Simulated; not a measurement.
**Quasiparticle gap of WO3 (P4/nmm)**

How far does one-shot GW move the HSE06 gap of WO3 (P4/nmm)?

Main program and level: unnamed code; HSE06, then G0W0 on it, plane waves, PAW.

The database entry behind the starting cell lists a temperature of 1200 K, so it need not match the best structure at ambient conditions.

## 1. The structure

The structure is tetragonal, space group P4/nmm (No. 129). Conventional cell: a = 5.303 Å, b = 5.303 Å, c = 3.935 Å, α = 90.00°, β = 90.00°, γ = 90.00°. Nearest to W lie 6 O at 1.73 to 2.21 Å. Nearest to O lie 2 W at 1.89 Å. O has 2 W at 1.73 to 2.21 Å nearest. Farther neighbours and most contacts between anions are not listed.

The cell and positions come from the Crystallography Open Database and are kept as given unless a step says otherwise. Spin-orbit coupling is left out unless a step names it. The default PAW set here is soft_2. Its files were made with PBE.

## 2. The starting point: HSE06

HSE06 mixes in a quarter of exact exchange at short range.

This step: DFT, HSE06, plane waves, PAW.

Input file input.yaml:

```yaml
crystal:
  lattice:
    - [5.3031, 0.0, 0.0]
    - [0.0, 5.3031, 0.0]
    - [0.0, 0.0, 3.9348]
  atoms:
    - { symbol: W, position: [0.5, 0.0, 0.9336] }
    - { symbol: W, position: [0.0, 0.5, 0.0664] }
    - { symbol: O, position: [0.25, 0.75, 0.0] }
    - { symbol: O, position: [0.75, 0.75, 0.0] }
    - { symbol: O, position: [0.75, 0.25, 0.0] }
    - { symbol: O, position: [0.25, 0.25, 0.0] }
    - { symbol: O, position: [0.5, 0.0, 0.494] }
    - { symbol: O, position: [0.0, 0.5, 0.506] }
kpoints:
  mp_grid: { grid: [4, 4, 4] }
  band_path:
    path:
      - [0.0, 0.0, 0.0]
      - [0.0, 0.5, 0.0]
      - [0.5, 0.5, 0.0]
      - [0.0, 0.0, 0.5]
      - [0.0, 0.5, 0.5]
      - [0.5, 0.5, 0.5]
    npoints: 1
hamiltonian:
  xc: hse06
scf:
  occupations: { method: fixed }
  n_extra_bands: 6
output:
  eigenvalues: true
```

On the command line:

```bash
dft run input.yaml --threads 3 --pin off --max-ram 64512MiB --backend cuda --events-out ev --progress --plain --runs-dir out --devices 1 --max-vram 24GiB  # rebuilt from the run's record
```

Numbers of over 12 decimals in the logs are rounded to 6 here.

What it wrote:

```text
scf.n_extra_bands = 6 over 32 filled bands (N_el = 64.0): the run solves 38 bands
GPUs: using 1 of 1 available (devices: 1).
Engine: dft, x86_64-unknown-linux-gnu
Pseudopotentials: kind: paw
Pseudopotential: W, paw, valence charge 14, recommended cutoff 420 eV (normal), W.paw
Pseudopotential: O, paw, valence charge 6, recommended cutoff 420 eV (normal), O.paw
Functional definition: HSE06
  parameter a = 0.25
  parameter omega = 0.11/bohr
  exchange = pbe_x - a*pbe_x_sr(omega) + a*exact_x_sr(omega)
  correlation = pbe_c
davidson cushion auto → on  (no smearing: the cushion is to keep the highest requested band from converging to the state above it; pin scf.eigensolver.cushion to override)
device memory: the entry about to start is reckoned to put 1.5 GiB on a device that reports 67.6 GiB free (of which the cap on the GPU budget leaves the run 24.0 GiB)
GPU FFT provider: cuFFT
GPU libraries: cuBLAS 13.8.1, cuFFT 12.4.0, cuSOLVER 12.3.2
Crystal: 8 atoms, lattice volume = 110.658 Å³
Basis set: ecut = 420 eV, 2141 PW (Γ)
Bands: 38, of which v1, the nominal top of the filled ones, is band 32 counted from 1 (31 counted from 0)
Symmetry: 16 space group operations
Space group: P4/nmm (ITA 129), of the structure as read, at distance tolerance 4.8e-5 Å
k-points: 18 of 64
Non-local potential: W, projectors of the file, l = 0: 3, l = 1: 2, l = 2: 2, l = 3: 1
Non-local potential: O, projectors of the file, l = 0: 2, l = 1: 2, l = 2: 1
PAW form: soft (Blöchl's): semilocal exchange-correlation on the pseudo side does not see the compensation charge
PAW frozen core: W, regenerated for the run's functional, and the local potential with it (the file was generated under x = pbe(κ = 0.804, μ = 0.219515), c = pbe(β = 0.066725))
PAW frozen core: O, regenerated for the run's functional, and the local potential with it (the file was generated under x = pbe(κ = 0.804, μ = 0.219515), c = pbe(β = 0.066725))
PAW one-centre angular grid: W, 590 points (default); XC on 64 Gauss nodes
PAW one-centre angular grid: O, 110 points (default); XC on 96 Gauss nodes
Initial density: superposition of atomic densities (neutral atoms: chi_scale 0, normalization atom), corrected by the library's trained network
Initial wavefunctions: pseudopotential atomic-orbital guess
GPU buffer pool allocated for 34992 grid points (all kernels)
GPU transforms: local potential and band sums: pruned to the plane-wave sphere, on 36×36×27
Functional: x = pbe(κ = 0.804, μ = 0.219515), c = pbe(β = 0.066725), warm-up for x = pbe(κ = 0.804, μ = 0.219515) + 0.25 (exact − pbe) at short range (hse, ω = 0.207870 Å⁻¹), c = pbe(β = 0.066725); HSE06 as pw.x's `hse` composes it (authors' and Libxc's form: `xc: wpbeh`)
SCF iter   1: F=—  HF=-24176.694537 eV  |F-HF|=—  |Δ(HF+E_count)|=         —  Δρ=5.79e-3  dr2=4.23e-2  ethr=1.77e-3  ⟨swp⟩=5.8  Hψ=3022  notcnv=0
preconditioner: auto → none  [insulator: Δε(μ)=0.766 eV  Ē_g=10.844 eV  n_scr=30 (ndim 8)  ℏωp=24.5 eV  f_vac=0.199]
SCF iter   2: F=—  HF=-24176.699693 eV  |F-HF|=—  |Δ(HF+E_count)|=   5.16e-3  Δρ=6.69e-3  dr2=5.27e-2  ethr=6.61e-5  ⟨swp⟩=4.0  Hψ=2143  notcnv=0
iter 3 solved again at ethr=1.32e-6 eV; its pass at ethr=6.61e-5 eV (dr2=8.47e-4 eV) is discarded
SCF iter   3: F=—  HF=-24176.689330 eV  |F-HF|=—  |Δ(HF+E_count)|=   1.04e-2  Δρ=1.12e-3  dr2=8.99e-4  ethr=1.32e-6  ⟨swp⟩=3.2  Hψ=3401  notcnv=0
SCF iter   4: F=—  HF=-24176.689499 eV  |F-HF|=—  |Δ(HF+E_count)|=   1.69e-4  Δρ=7.92e-4  dr2=5.60e-4  ethr=1.32e-6  ⟨swp⟩=3.0  Hψ=1783  notcnv=0
SCF iter   5: F=-24176.689420 eV  HF=-24176.689423 eV  |F-HF|=2.97e-6  |Δ(HF+E_count)|=   7.58e-5  Δρ=2.13e-4  dr2=2.89e-5  ethr=8.75e-7  ⟨swp⟩=3.0  Hψ=1652  notcnv=0
SCF 1 stopped early in 5 iterations: F = -24176.689420 eV  dr2 = 2.89e-5
  greatest PAW one-centre occupation: 0.999 electrons in one spin orbital (limit 2), on the W atom at site 1 (counted from 0), in its partial waves of l = 0
device memory: the entry about to start is reckoned to put 2.0 GiB on a device that reports 67.7 GiB free (of which the cap on the GPU budget leaves the run 24.0 GiB)
GPU FFT provider: cuFFT
GPU libraries: cuBLAS 13.8.1, cuFFT 12.4.0, cuSOLVER 12.3.2
Initial density: handed on by an earlier stage of this run
Initial wavefunctions: those handed on with the density
GPU buffer pool allocated for 34992 grid points (all kernels)
GPU transforms: local potential and band sums: pruned to the plane-wave sphere, on 36×36×27
Functional: x = pbe(κ = 0.804, μ = 0.219515) + 0.25 (exact − pbe) at short range (hse, ω = 0.207870 Å⁻¹), c = pbe(β = 0.066725); HSE06 as pw.x's `hse` composes it (authors' and Libxc's form: `xc: wpbeh`)
Exchange kernel: α = 0.2500, screened, ω = 0.2079 Å⁻¹, Wigner–Seitz truncation, v(0) = 1041.7776 eV·Å³, q-mesh 4×4×4, nearest image of the exchange supercell L = 15.74 Å, pair-density grid 30×30×24, without the augmentation charges, whose exchange is taken in its separable form by FFT convolution over the k-point mesh (sized by the pseudopotential files, 36×36×27 at the most), smooth part of the exact exchange by density-matrix convolution in up to 3.17 GiB of GPU memory as planned if the GPU has room (build and FFT work areas not counted)
Frozen-core exchange: fock
SCF iter   1: F=—  HF=-24176.576979 eV  |F-HF|=—  |Δ(HF+E_count)|=         —  Δρ=1.67e-2  dr2=4.98e-1  ethr=4.51e-7  ⟨swp⟩=6.4  Hψ=3769  notcnv=0
preconditioner: auto → none  [insulator: Δε(μ)=2.162 eV  Ē_g=13.050 eV  n_scr=30 (ndim 8)  ℏωp=24.5 eV  f_vac=0.201]
SCF iter   2: F=—  HF=-24176.491909 eV  |F-HF|=—  |Δ(HF+E_count)|=   8.51e-2  Δρ=1.54e-2  dr2=2.60e-1  ethr=4.51e-7  ⟨swp⟩=6.2  Hψ=3565  notcnv=0
SCF iter   3: F=—  HF=-24176.436841 eV  |F-HF|=—  |Δ(HF+E_count)|=   5.51e-2  Δρ=3.11e-3  dr2=1.14e-2  ethr=4.51e-7  ⟨swp⟩=5.0  Hψ=3198  notcnv=0
SCF iter   4: F=—  HF=-24176.467540 eV  |F-HF|=—  |Δ(HF+E_count)|=   3.07e-2  Δρ=2.57e-3  dr2=8.51e-3  ethr=4.51e-7  ⟨swp⟩=4.0  Hψ=2719  notcnv=0
SCF iter   5: F=—  HF=-24176.465329 eV  |F-HF|=—  |Δ(HF+E_count)|=   2.21e-3  Δρ=7.32e-4  dr2=4.05e-4  ethr=4.51e-7  ⟨swp⟩=4.1  Hψ=2491  notcnv=0
SCF iter   6: F=—  HF=-24176.465594 eV  |F-HF|=—  |Δ(HF+E_count)|=   2.66e-4  Δρ=4.63e-4  dr2=1.31e-4  ethr=4.51e-7  ⟨swp⟩=3.4  Hψ=1865  notcnv=0
SCF iter   7: F=-24176.465556 eV  HF=-24176.465563 eV  |F-HF|=7.29e-6  |Δ(HF+E_count)|=   3.11e-5  Δρ=1.45e-4  dr2=1.66e-5  ethr=1.97e-7  ⟨swp⟩=2.0  Hψ=1512  notcnv=0
SCF 2 stopped early in 7 iterations: F = -24176.465556 eV  dr2 = 1.66e-5
hybrid outer 1: dexx = +3.442e-2 eV, tail = 9.02e-5 eV
GPU FFT provider: cuFFT
GPU libraries: cuBLAS 13.8.1, cuFFT 12.4.0, cuSOLVER 12.3.2
GPU buffer pool allocated for 34992 grid points (all kernels)
GPU transforms: local potential and band sums: pruned to the plane-wave sphere, on 36×36×27
Exchange kernel: α = 0.2500, screened, ω = 0.2079 Å⁻¹, Wigner–Seitz truncation, v(0) = 1041.7776 eV·Å³, q-mesh 4×4×4, nearest image of the exchange supercell L = 15.74 Å, pair-density grid 30×30×24, without the augmentation charges, whose exchange is taken in its separable form by FFT convolution over the k-point mesh (sized by the pseudopotential files, 36×36×27 at the most), smooth part of the exact exchange by density-matrix convolution in up to 3.17 GiB of GPU memory as planned if the GPU has room (build and FFT work areas not counted)
Frozen-core exchange: fock
SCF iter   1: F=—  HF=-24176.465122 eV  |F-HF|=—  |Δ(HF+E_count)|=         —  Δρ=1.30e-4  dr2=1.79e-5  ethr=7.04e-7  ⟨swp⟩=2.4  Hψ=1526  notcnv=0
preconditioner: auto → none  [insulator: Δε(μ)=1.750 eV  Ē_g=12.780 eV  n_scr=30 (ndim 8)  ℏωp=24.5 eV  f_vac=0.204]
iter 2 solved again at ethr=5.32e-10 eV; its pass at ethr=2.42e-8 eV (dr2=3.40e-7 eV) is discarded
SCF iter   2: F=—  HF=-24176.465119 eV  |F-HF|=—  |Δ(HF+E_count)|=   3.29e-6  Δρ=3.31e-5  dr2=6.24e-7  ethr=5.32e-10  ⟨swp⟩=3.0  Hψ=3482  notcnv=0
SCF iter   3: F=—  HF=-24176.465120 eV  |F-HF|=—  |Δ(HF+E_count)|=   1.19e-6  Δρ=1.29e-5  dr2=1.68e-7  ethr=5.32e-10  ⟨swp⟩=4.1  Hψ=2162  notcnv=0
SCF iter   4: F=-24176.465120 eV  HF=-24176.465120 eV  |F-HF|=2.19e-9  |Δ(HF+E_count)|=   3.79e-8  Δρ=2.07e-6  dr2=7.18e-9  ethr=2.06e-10  ⟨swp⟩=3.0  Hψ=1630  notcnv=0
SCF 3 converged in 4 iterations: F = -24176.465120 eV  dr2 = 7.18e-9
hybrid outer 2: dexx = +1.331e-6 eV, tail = 3.33e-8 eV, Δε = 3.77e-3 eV (about 9.67e-5 eV left of the loop's levels)
the search or the solves at the SCF's close seem to have found levels that the self-consistency loop had missed (the run counts 1). By its estimate they hold under 1e-12 electrons; where the run keeps them, the occupations were computed again with them
device memory: the entry about to start is reckoned to put 0.6 GiB on a device that reports 67.0 GiB free (of which the cap on the GPU budget leaves the run 24.0 GiB)
NSCF: frozen V_eff on 6 k-points
hybrid SCF converged: 2 outer / 11 inner (+5 warm-up), last move |dexx| = 1.33e-6 eV, tail = 3.33e-8 eV
Stability not checked: this state was not tested for a lower state beside it, because the functional holds exact exchange (a hybrid, or Hartree-Fock), whose exchange loop this test does not read (fock_operator; see scf.lower_state_search)
Free energy (F): -24176.465120 eV
Frozen-core exchange: fock
Harris-Foulkes:  -24176.465120 eV  (|F-HF|=2.19e-9)
Internal energy: -24176.465120 eV  (E = F + TS)
E sigma→0 (E₀):  -24176.465120 eV
Fermi energy:    5.151097 eV
--- Per-component energies (eV) ---
  E_band       = -838.432955
  E_kinetic    = 1944.609948
  E_local      = -5444.692993  (includes V_loc(G=0)·N_el)
  E_nonlocal   = 277.109241
  E_hartree    = 2005.195577
  E_xc         = -774.434761
  E_vxc        = -820.946952  (∫ρ·V_xc dr)
  E_exx        = -196.204325  (= α·E_x^exact, valence–valence)
  E_paw        = -18070.342688  (= ΣΔE_a)
  E_vpaw       = -412.508162  (= ΣTr[D̂ρ^β])
  E_aug_tail   = 0.014664  (compensation charges beyond the density's cutoff)
  E_ewald      = -3911.714148
  E_core_change = -6.005636  (= ΣΔE_core)
  E_smearing   = -0.000000  (= −TS)
  E_closure    = -0.000000  (closes the sum)
  Σ components = -24176.465120   (vs F -24176.465120, Δ=3.64e-12)
--- Band table (eV; the first three rows and the last of 18) ---
  k-point 0: bands = [... 28 lower, 3.7971, 3.9482, 3.9482, 5.1437, 6.8996, 7.9728, 7.9728, 11.4603, ... 2 higher]
  k-point 1: bands = [... 28 lower, 3.9023, 4.0880, 4.0880, 5.1477, 6.9087, 9.2508, 9.2508, 11.9831, ... 2 higher]
  k-point 2: bands = [... 28 lower, 3.9322, 4.7444, 4.7444, 5.1511, 6.9169, 10.4538, 10.4538, 12.0945, ... 2 higher]
  k-point 17: bands = [... 28 lower, 3.1302, 3.1302, 4.7092, 4.7092, 10.4862, 10.4862, 10.6933, 10.6933, ... 2 higher]
```

Elapsed: 22 s, on 1 × NVIDIA H100 80GB HBM3 (shared by 3 runs) with 3 threads of AMD EPYC 7R13 (Zen 3), shared host; peak memory 1.5 GiB.

In the SCF lines HF is the Harris–Foulkes energy and dr2 the Hartree energy of the density residual, in eV; the loop may stop once dr2 is under the threshold and the program's other checks hold. Hψ counts applications of the Hamiltonian.

Numbers from this step:

- gap: 1.749 eV
- valence top at: Z
- conduction bottom at: Γ
- least direct gap: 1.756 eV
- exact-exchange fraction: 0.25

Over mesh and listed points the gap is 1.749 eV, from k = (0.000, 0.000, 0.500) to k = Γ. The least direct gap found is 1.756 eV, at k = Γ.

(Part 1 of 2 ends here.)

[Paths, hosts, dates, memory and timing lines, banners, echoed tables and standing remarks are left out of the program output.]

[Logs are printed without paths, hosts, clocks, repeated set-up lines and the standing remarks that a program may print on its own settings, such as how far it seeks lower states.]

[Runs of the session that timed out or met a known fault of the program may be left out.]

[Cells called generated may have been cut or substituted from an entry of the Crystallography Open Database or the Materials Project.]

[Hosts, paths, dates, database ids (printed as entryN), source tags and the programs' standing remarks are cut or masked in the printed files.]

[Where an RPA ε∞ is given, it is that of the G0W0 mesh and is not shown converged in it. Names of k-points follow the symmetry that the program found, which can be lower than the space group named. Band edges on a path are those of the sampled points; other points can move an edge, and change direct to indirect where valleys lie close.]

[Hybrid gaps are those of their k-mesh and are not shown converged in it.]
